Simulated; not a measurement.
# Bands by layer and vacuum level of the (001) face of TiS2 (9-atom slab), part 2 of 3

Wanted: the bands by layer, the work function or ionisation potential, and valence spectra of the (001) face of TiS2 (9-atom slab).

DFT, PBE, plane-wave PAW, default files, scalar-relativistic.

So far, work function, upper face (eV): step 3 (relaxation) 5.78.

## (4) Bands by layer

The main run: bands along the zone's path, each state's share in the top and middle regions, the DOS and the planar potential.

input.yaml

```yaml
crystal:
  lattice:
    - [3.412, 0.0, 0.0]
    - [-1.706, 2.9548786777, 0.0]
    - [0.0, 0.0, 30.2375]
  atoms:
    - { symbol: S, position: [0.6666666667, 0.3333333333, 0.7603770142] }
    - { symbol: Ti, position: [0.0, 0.0, 0.71333282] }
    - { symbol: S, position: [0.3333333333, 0.6666666667, 0.6663589824] }
    - { symbol: S, position: [0.6666666667, 0.3333333333, 0.547085573] }
    - { symbol: Ti, position: [0.0, 0.0, 0.5] }
    - { symbol: S, position: [0.3333333333, 0.6666666667, 0.452914427] }
    - { symbol: S, position: [0.6666666667, 0.3333333333, 0.3336410176] }
    - { symbol: Ti, position: [0.0, 0.0, 0.28666718] }
    - { symbol: S, position: [0.3333333333, 0.6666666667, 0.2396229858] }
kpoints:
  mp_grid: { grid: [12, 12, 1] }
scf:
  occupations: { method: fermi_dirac, width: 0.02 }
  n_extra_bands: 11
hamiltonian:
  xc: pbe
  pseudopotentials: { kind: paw }
output:
  forces: true
  write_potential: true
  volumetric_format: []
  efg: { contact_densities: true }
  dos:
    projected: true
    de: 0.05
    e_range: [-30, 12]
    method: { smearing: { sigma: 0.12, scheme: gaussian } }
  eigenstates:
    kpoints:
      - [0.33333333, 0.33333333, 0.0]
      - [0.31666667, 0.31666667, 0.0]
      - [0.3, 0.3, 0.0]
      - [0.28333333, 0.28333333, 0.0]
      - [0.26666667, 0.26666667, 0.0]
      - [0.25, 0.25, 0.0]
      # [... 40 more points ...]
      - [0.36666667, 0.26666667, 0.0]
      - [0.35, 0.3, 0.0]
    e_range: [-8.0, 6.0]
    unfold:
      supercell_matrix: [[1, 0, 0], [0, 1, 0], [0, 0, 1]]
      layers:
        axis: 3
        edges: [0.107337, 0.310153, 0.429469, 0.570531, 0.689846, 0.892662]
```

The run is started by

```sh
dft run input.yaml --threads 4 --pin off --max-ram 12288MiB --backend cpu --events-out ev --progress --plain --runs-dir out
```

Numbers of over 12 decimals in the logs are rounded to 6 here.

Output:

```text
[...]
Crystal: 9 atoms, lattice volume = 304.856 Å³
Basis set: ecut = 420 eV, 5957 PW (Γ), exchange–correlation on 48×48×432 points (8 copies of the dense FFT grid, shifted against one another)
Bands: 47, of which v1, the nominal top of the filled ones, is band 36 counted from 1 (35 counted from 0)
Symmetry: 12 space group operations
[...]
k-points: 19 of 144
[...]
SCF iter   1: F=—  HF=-12923.095726 eV  |F-HF|=—  |Δ(HF+E_count)|=         —  Δρ=2.83e-3  dr2=4.96e-2  ethr=1.77e-3  ⟨swp⟩=7.3  Hψ=3845  notcnv=0  defer=2
[...]
SCF iter   7: F=-12923.093248 eV  HF=-12923.093248 eV  |F-HF|=1.48e-8  |Δ(HF+E_count)|=   1.63e-7  Δρ=4.65e-6  dr2=8.87e-8  ethr=1.39e-10  ⟨swp⟩=15.0  Hψ=7255  notcnv=0
SCF 1 converged in 7 iterations: F = -12923.093248 eV  dr2 = 8.87e-8
[...]
SCF converged after 7 iterations
Free energy (F): -12923.093248 eV
[...]
Internal energy: -12923.090632 eV  (E = F + TS)
E sigma→0 (E₀):  -12923.091940 eV
Entropy (-TS):   -0.002617 eV (-0.291 meV/atom)
Fermi energy:    1.904951 eV
[...]
--- Forces (eV/Å), atoms counted from 1 ---
  atom   1  S      0.00000000    -0.00000000    -0.01558359
  atom   2  Ti    -0.00000000     0.00000000     0.00289064
  atom   3  S     -0.00000000     0.00000000     0.01654987
  atom   4  S     -0.00000000    -0.00000000    -0.04148201
  atom   5  Ti     0.00000000     0.00000000     0.00000000
  atom   6  S      0.00000000     0.00000000     0.04148201
  atom   7  S     -0.00000000    -0.00000000    -0.01654987
  atom   8  Ti     0.00000000    -0.00000000    -0.00289064
  atom   9  S      0.00000000     0.00000000     0.01558359
  max |Σ_I F_I| component: 3.70e-17 eV/Å
[...]
atom   1  S  V_zz =    -2.073471   η = 0.0000   by run symmetry: allowed
            electrostatic potential = -1627.672253 V   contact ρ = 19769.660889 e/Å³
  atom   2  Ti V_zz =    -1.975057   η = 0.0000   by run symmetry: allowed
            electrostatic potential = -2518.752664 V   contact ρ = 56786.550690 e/Å³
  atom   3  S  V_zz =    -1.853027   η = 0.0000   by run symmetry: allowed
            electrostatic potential = -1627.656740 V   contact ρ = 19769.682408 e/Å³
  atom   4  S  V_zz =    -1.889838   η = 0.0000   by run symmetry: allowed
            electrostatic potential = -1627.662262 V   contact ρ = 19769.714165 e/Å³
  atom   5  Ti V_zz =    -1.997339   η = 0.0000   by run symmetry: allowed
            electrostatic potential = -2518.758430 V   contact ρ = 56786.511887 e/Å³
  atom   6  S  V_zz =    -1.889838   η = 0.0000   by run symmetry: allowed
            electrostatic potential = -1627.662262 V   contact ρ = 19769.714165 e/Å³
  atom   7  S  V_zz =    -1.853027   η = 0.0000   by run symmetry: allowed
            electrostatic potential = -1627.656740 V   contact ρ = 19769.682408 e/Å³
  atom   8  Ti V_zz =    -1.975057   η = 0.0000   by run symmetry: allowed
            electrostatic potential = -2518.752664 V   contact ρ = 56786.550690 e/Å³
  atom   9  S  V_zz =    -2.073471   η = 0.0000   by run symmetry: allowed
            electrostatic potential = -1627.672253 V   contact ρ = 19769.660889 e/Å³
--- Band table (eV; the first three rows and the last of 19) ---
  k-point 0: bands = [... 32 lower, 1.8969, 1.8969, 1.9115, 1.9115, 2.3277, 2.3277, 2.3278, 2.3278, ... 7 higher]
  k-point 1: bands = [... 32 lower, 1.2195, 1.4933, 1.5017, 1.5183, 2.4935, 2.4990, 2.5102, 2.7065, ... 7 higher]
  k-point 2: bands = [... 32 lower, 1.0115, 1.0215, 1.0407, 1.1923, 2.4201, 2.4409, 2.4649, 3.1210, ... 7 higher]
  k-point 18: bands = [... 32 lower, -0.5164, -0.5164, -0.4678, -0.4678, 3.0051, 3.0054, 3.0200, 3.4375, ... 7 higher]
```

Run time: 12 s. Hardware: 4 threads of Arm Neoverse V2, shared host; peak memory 0.9 GiB.

Numbers from this step:

- free energy: -12923.0932 eV
- energy at zero smearing: -12923.0919 eV
- smearing term TS: 0.002617 eV
- Fermi energy: 1.905 eV
- share of occupied states in no projected shell: 0.0094 of the occupied states in the window
- DOS at the Fermi level: 1.582 states/eV/cell

A(k,E), total over k along the path and E. Zero: Fermi level.

Ten even steps from '_' (0.0 eV⁻¹) to '@' (14.1 eV⁻¹), each cell a mean:
```
________..__________________________________________________
________..--::::..________________....::------------::..____
%%##%%##++==--------::..__..::--++**++++====----==++**####%%
----======----====++++------====::__________________..--==--
__________..::::::--++##%%##++--==--::..__________----______
______________________--##==________::----==------..________
____________________--==..====..____________________________
____________::--==**##......++++++==::______________________
________::--::..====::......::==..--**##++======::__________
____..--::__::----..__......____::______::------++++::..____
####==..::======..______________::::________......::++**####
==++**%%%%==::------==%%%%%%++--==**++==++******####**++====
____----::----....----______::--..__::==--::________..==..__
::--..____--++++--______________::++====::..____________--::
@@##**####==------::..........::--::----::------------==++@@
__....____________..::::::::::..________--..________..----__
__________________________________________::==----==::______
____________________________________________________________
____________________________________________________________
____________________________________________________________
____________________________________________________________
____________________________________________________________
```
Columns: k along the path (Å⁻¹) from 0 to 2.90; rows upwards: E (eV) from -7.7 to 2.63.

A(k,E), top over k along the path and E. Zero: Fermi level.

Values in eV⁻¹, 12 rows by 16 columns, each cell a mean:
```
0.1 0.2 0.4 0.4 0.1 0.1 0.0 0.0 0.1 0.2 0.4 0.6 0.6 0.4 0.2 0.1
2.6 2.8 2.0 1.6 1.7 1.2 0.7 0.9 1.5 1.7 1.5 1.3 1.2 1.7 2.1 2.6
0.1 0.2 0.7 0.9 0.9 1.6 2.1 1.8 1.0 0.9 0.8 0.5 0.4 0.8 0.7 0.2
0.0 0.0 0.0 0.1 0.2 1.0 1.1 1.3 0.5 0.1 0.1 0.4 0.5 0.1 0.0 0.0
0.0 0.1 0.5 0.7 1.2 1.2 0.6 0.8 1.2 1.3 1.2 0.9 0.7 0.2 0.0 0.0
1.3 0.9 0.7 1.1 0.7 0.1 0.3 0.2 0.4 0.3 0.2 0.6 0.8 1.2 1.3 1.4
0.8 1.6 1.7 1.0 0.8 1.4 1.7 1.6 1.1 1.3 1.4 1.4 1.3 1.4 1.4 0.8
1.5 0.9 1.2 1.5 1.2 0.3 0.1 0.1 0.8 1.4 1.1 0.7 0.6 0.7 0.8 1.6
0.5 0.7 0.2 0.1 0.2 0.6 0.8 0.7 0.4 0.1 0.5 0.7 0.2 0.5 0.7 0.5
0.0 0.0 0.0 0.0 0.0 0.0 0.0 0.0 0.0 0.0 0.0 0.1 0.5 0.2 0.0 0.0
0.0 0.0 0.0 0.0 0.0 0.0 0.0 0.0 0.0 0.0 0.0 0.0 0.0 0.0 0.0 0.0
0.0 0.0 0.0 0.0 0.0 0.0 0.0 0.0 0.0 0.0 0.0 0.0 0.0 0.0 0.0 0.0
```
Columns: k along the path (Å⁻¹) from 0 to 2.90; rows upwards: E (eV) from -7.7 to 2.63.

A(k,E), middle over k along the path and E. Zero: Fermi level.

Ten even steps from '_' (0.0 eV⁻¹) to '@' (4.6 eV⁻¹), each cell a mean:
```
________..__________________________________________________
______..::--::....________________....::------------::..____
%%##%%##++==--------::......::--++**++++====----==++**##%%%%
----======----====++++--::--====::__________________..--==--
__________..::::::--++##%%%%++--==--::..__________::--______
______________________--##==________..----==------..________
____________________--==..====..____________________________
____________..::--++**......++++==--..______________________
________::--....--==..______..==..--++**++==----::__________
____..--..__::::--____......____::______..::::::====::..____
++**--..::======..______________::::________......::==++++++
--==++####==::------==##%%##==--==++==--++++******##**====--
____----::::--....----______::==::__::--::..________..==..__
::--..____--====--______________::====--::..____________--::
@@##**####==::::::::............::::----::::------------++@@
__....____________..............________--..________..--::__
__________________________________________::--------::______
____________________________________________________________
____________________________________________________________
____________________________________________________________
____________________________________________________________
____________________________________________________________
```
Columns: k along the path (Å⁻¹) from 0 to 2.90; rows upwards: E (eV) from -7.7 to 2.63.

Peaks of A(k,E) at the labelled points: for each region the eleven nearest the zero at most, each over 6 % of that point's highest, and the highest may be left out; weight and spread sum the levels within three half widths or 0.3 eV, so near peaks share levels. Peaks of the spectral function, the first 40 of 78 rows:

| point | weight on | E (eV) | A (1/eV) | weight near the peak | rms spread of levels (eV) |
| --- | --- | --- | --- | --- | --- |
| K | total | -4.18 | 33.66 | 9 | 0.069 |
| K | total | -2.66 | 12.91 | 9 | 0.12 |
| K | total | -2.6 | 13.06 | 9 | 0.12 |
| K | total | -2.42 | 26.73 | 8 | 0.096 |
| K | total | 1.1 | 19.01 | 3 | 0.007 |
| K | total | 1.58 | 26.47 | 6 | 0.038 |
| K | top | -4.16 | 7.316 | 1.834 | 0.065 |
| K | top | -2.66 | 2.76 | 1.911 | 0.116 |
| K | top | -2.42 | 6.715 | 1.764 | 0.097 |
| K | top | 1.1 | 5.832 | 0.896 | 0.001 |
| K | top | 1.58 | 8.691 | 1.777 | 0.033 |
| K | middle | -4.16 | 10.27 | 2.837 | 0.071 |
| K | middle | -2.72 | 3.519 | 1.719 | 0.105 |
| K | middle | -2.58 | 4.284 | 2.502 | 0.126 |
| K | middle | -2.46 | 6.517 | 2.502 | 0.126 |
| K | middle | -2.38 | 6.415 | 2.063 | 0.084 |
| K | middle | 1.12 | 6.431 | 0.998 | 0.002 |
| K | middle | 1.54 | 7.38 | 1.902 | 0.047 |
| K | middle | 1.62 | 7.697 | 1.902 | 0.047 |
| Γ | total | -4.4 | 6.763 | 2 | 0.11 |
| Γ | total | -2.78 | 37.13 | 6 | 0.008 |
| Γ | total | -1.82 | 6.459 | 1 | 0 |
| Γ | total | -1.42 | 6.666 | 1 | 0 |
| Γ | total | -1 | 6.656 | 1 | 0 |
| Γ | total | 0 | 36.92 | 6 | 0.01 |
| Γ | total | 0.42 | 37.73 | 6 | 0.006 |
| Γ | total | 0.96 | 7.623 | 3 | 0.115 |
| Γ | total | 1.1 | 8.098 | 3 | 0.115 |
| Γ | total | 1.24 | 7.408 | 3 | 0.115 |
| Γ | top | -4.4 | 1.4 | 0.549 | 0.106 |
| Γ | top | -2.78 | 9.417 | 1.483 | 0.002 |
| Γ | top | -1.82 | 1.06 | 0.16 | 0 |
| Γ | top | -1.42 | 1.949 | 0.298 | 0 |
| Γ | top | -1 | 1.08 | 0.158 | 0 |
| Γ | top | 0 | 6.722 | 1.08 | 0.008 |
| Γ | top | 0.42 | 11.55 | 1.8 | 0.001 |
| Γ | top | 0.96 | 1.842 | 0.761 | 0.1 |
| Γ | top | 1.1 | 2.739 | 0.761 | 0.1 |
| Γ | top | 1.22 | 1.388 | 0.761 | 0.1 |
| Γ | middle | -4.82 | 2.439 | 0.393 | 0.021 |

The DOS has structure finer than the step of the table below, so its rows give means over 0.5 eV, whole bins alone (the curve runs from -15.4 to 2.42 eV). Peaks (eV: height): total -11.97: 20.8, -4.08: 17.3, -2.77: 24.4, 1.52: 19.6; S 3p -4.08: 13.5, -2.77: 15.5, -1.77: 9.38, -1.38: 7.71; Ti 3d -2.77: 8.18, 0.72: 7.61, 1.52: 16.4; S 3s -11.97: 18.5; Ti 4s -13.28: 0.796, -12.97: 0.794, -12.68: 0.773, -12.38: 0.598.

* holds the states left over by the projection beside any projected weight of its own. DOS against E, zero at the Fermi level; means over each step; values in states/eV/cell:

| E (eV) | total | S 3p | Ti 3d | S 3s | Ti 4s | Ti 4p* |
| --- | --- | --- | --- | --- | --- | --- |
| -14.5 | 0 | 0 | 0 | 0 | 0 | 0 |
| -14.0 | 0.00657 | 7.2e-5 | 0 | 0.00374 | 0.00275 | 3.0e-6 |
| -13.5 | 1.20 | 0.0186 | 0.00100 | 0.707 | 0.465 | 0.00225 |
| -13.0 | 2.26 | 0.0554 | 0.0109 | 1.50 | 0.681 | 0.0114 |
| -12.5 | 4.95 | 0.111 | 0.166 | 4.05 | 0.580 | 0.0318 |
| -12.0 | 15.0 | 0.175 | 1.19 | 13.3 | 0.250 | 0.0890 |
| -11.5 | 0.549 | 0.00617 | 0.0380 | 0.499 | 0.00147 | 0.00465 |
| -11.0 | 0 | 0 | 0 | 0 | 0 | 0 |
| -10.5 | 0 | 0 | 0 | 0 | 0 | 0 |
| -10.0 | 0 | 0 | 0 | 0 | 0 | 0 |
| -9.5 | 0 | 0 | 0 | 0 | 0 | 0 |
| -9.0 | 0 | 0 | 0 | 0 | 0 | 0 |
| -8.5 | 0 | 0 | 0 | 0 | 0 | 0 |
| -8.0 | 0 | 0 | 0 | 0 | 0 | 0 |
| -7.5 | 0 | 0 | 0 | 0 | 0 | 0 |
| -7.0 | 0 | 0 | 0 | 0 | 0 | 0 |
| -6.5 | 0 | 0 | 0 | 0 | 0 | 0 |
| -6.0 | 0 | 0 | 0 | 0 | 0 | 0 |
| -5.5 | 0.160 | 0.106 | 0.0293 | 0.00163 | 0.0215 | 0.00154 |
| -5.0 | 2.73 | 1.84 | 0.498 | 0.0481 | 0.319 | 0.0313 |
| -4.5 | 5.96 | 4.19 | 1.11 | 0.178 | 0.396 | 0.0890 |
| -4.0 | 11.9 | 9.07 | 1.92 | 0.336 | 0.343 | 0.236 |
| -3.5 | 5.01 | 3.48 | 1.16 | 0.120 | 0.164 | 0.0815 |
| -3.0 | 12.6 | 8.43 | 3.74 | 0.195 | 0.0929 | 0.183 |
| -2.5 | 12.0 | 7.96 | 3.56 | 0.249 | 0.0877 | 0.159 |
| -2.0 | 7.11 | 5.88 | 0.895 | 0.151 | 0.0451 | 0.136 |
| -1.5 | 8.19 | 6.85 | 1.04 | 0.121 | 0.0332 | 0.146 |
| -1.0 | 4.75 | 4.12 | 0.533 | 0.0286 | 0.00444 | 0.0674 |
| -0.5 | 1.32 | 1.05 | 0.238 | 0.00830 | 0.00401 | 0.0174 |
| 0.0 | 1.72 | 0.434 | 1.20 | 0.0288 | 0.0159 | 0.0411 |
| 0.5 | 7.10 | 1.14 | 5.66 | 0.0770 | 0.0549 | 0.154 |
| 1.0 | 6.16 | 1.29 | 4.73 | 0.0151 | 0.0262 | 0.107 |
| 1.5 | 16.2 | 2.72 | 13.2 | 0.0199 | 0.103 | 0.154 |
| 2.0 | 5.07 | 0.723 | 4.21 | 0.00654 | 0.0966 | 0.0318 |

This run's widths, added to any smearing of the DOS itself: Gaussian 0.35 eV, Lorentzian 0.2 eV plus 0.03 an eV of depth. Table of intensity by binding energy, zero at the Fermi level; values in % of the maximum within 13 eV:

```csv
binding energy (eV),21.2 eV,100 eV,1486.7 eV,5414.7 eV,5950 eV
-1.0,1.08,0.983,0.419,0.184,0.177
-0.5,1.75,1.59,0.625,0.248,0.237
0.0,4.96,4.91,1.51,0.500,0.471
0.5,14.0,11.7,4.39,1.26,1.16
1.0,36.7,28.8,11.7,3.23,2.97
1.5,56.7,45.2,18.7,5.67,5.27
2.0,55.5,46.3,18.6,6.15,5.77
2.5,80.2,78.0,24.6,8.11,7.63
3.0,81.8,80.5,24.3,7.68,7.20
3.5,46.7,43.2,15.6,5.78,5.49
4.0,67.0,58.2,23.9,9.30,8.87
4.5,42.8,37.8,15.7,6.57,6.31
5.0,20.2,18.1,7.64,3.47,3.36
5.5,6.19,5.65,2.50,1.22,1.19
6.0,2.39,2.30,1.18,0.674,0.660
6.5,1.43,1.47,0.895,0.595,0.586
7.0,0.983,1.11,0.821,0.615,0.609
7.5,0.728,0.929,0.842,0.690,0.686
8.0,0.565,0.854,0.939,0.821,0.818
8.5,0.453,0.855,1.12,1.03,1.02
9.0,0.373,0.938,1.43,1.35,1.35
9.5,0.312,1.14,1.95,1.89,1.89
10.0,0.266,1.56,2.92,2.87,2.87
10.5,0.229,2.50,5.00,4.95,4.95
11.0,-,5.23,10.8,10.8,10.8
11.5,-,17.7,37.1,37.1,37.1
12.0,-,46.3,97.9,97.9,97.9
12.5,-,28.3,62.2,62.4,62.4
13.0,-,12.7,29.4,29.8,29.8
13.5,-,6.38,15.0,15.3,15.3
14.0,-,2.65,5.98,6.05,6.06
14.5,-,1.41,3.04,3.05,3.05
15.0,-,0.914,1.91,1.91,1.91
```

Maxima picked by a test of local sharpness, so broad peaks and shoulders can be missing; peaks within 0.45 eV of a curve's cut are left out. Valence peaks, by row:

| photon energy (eV) | binding energy (eV) | height (% of the maximum within 13 eV) | main shell | its share (%) |
| --- | --- | --- | --- | --- |
| 21.2 | 4.05 | 68.59 | S 3p | 81.5 |
| 21.2 | 2.75 | 100 | S 3p | 69.07 |
| 21.2 | 1.75 | 59.75 | S 3p | 85.99 |
| 100 | 12.05 | 47.27 | S 3s | 81.25 |
| 100 | 4.05 | 59.39 | S 3p | 59.21 |
| 100 | 2.75 | 100 | Ti 3d | 55.25 |
| 100 | 1.75 | 48.14 | S 3p | 67.15 |
| 1487 | 12.05 | 100 | S 3s | 98.35 |
| 1487 | 4.05 | 24.37 | S 3p | 74.95 |
| 1487 | 2.75 | 29.25 | S 3p | 77.21 |
| 1487 | 1.75 | 20.02 | S 3p | 83.85 |
| 5415 | 12.05 | 100 | S 3s | 98.77 |
| 5415 | 4.05 | 9.414 | S 3p | 44.84 |
| 5415 | 2.75 | 9.122 | S 3p | 57.25 |
| 5950 | 12.05 | 100 | S 3s | 98.76 |
| 5950 | 4.05 | 8.974 | S 3s | 42.37 |
| 5950 | 2.75 | 8.538 | S 3p | 54.78 |

[end of part 2 of 3]

[Logs are printed without paths, hosts, clocks, repeated set-up lines and the standing remarks that a program may print on its own settings, such as how far it seeks lower states.]

[Hosts, paths, dates, database ids (printed as entryN), source tags and the programs' standing remarks are cut or masked in the printed files.]

[Maps of the electrostatic potential energy from the program leave out the sawtooth potential of an applied field or a dipole correction, so their vacuum need not be flat; work functions include it.]
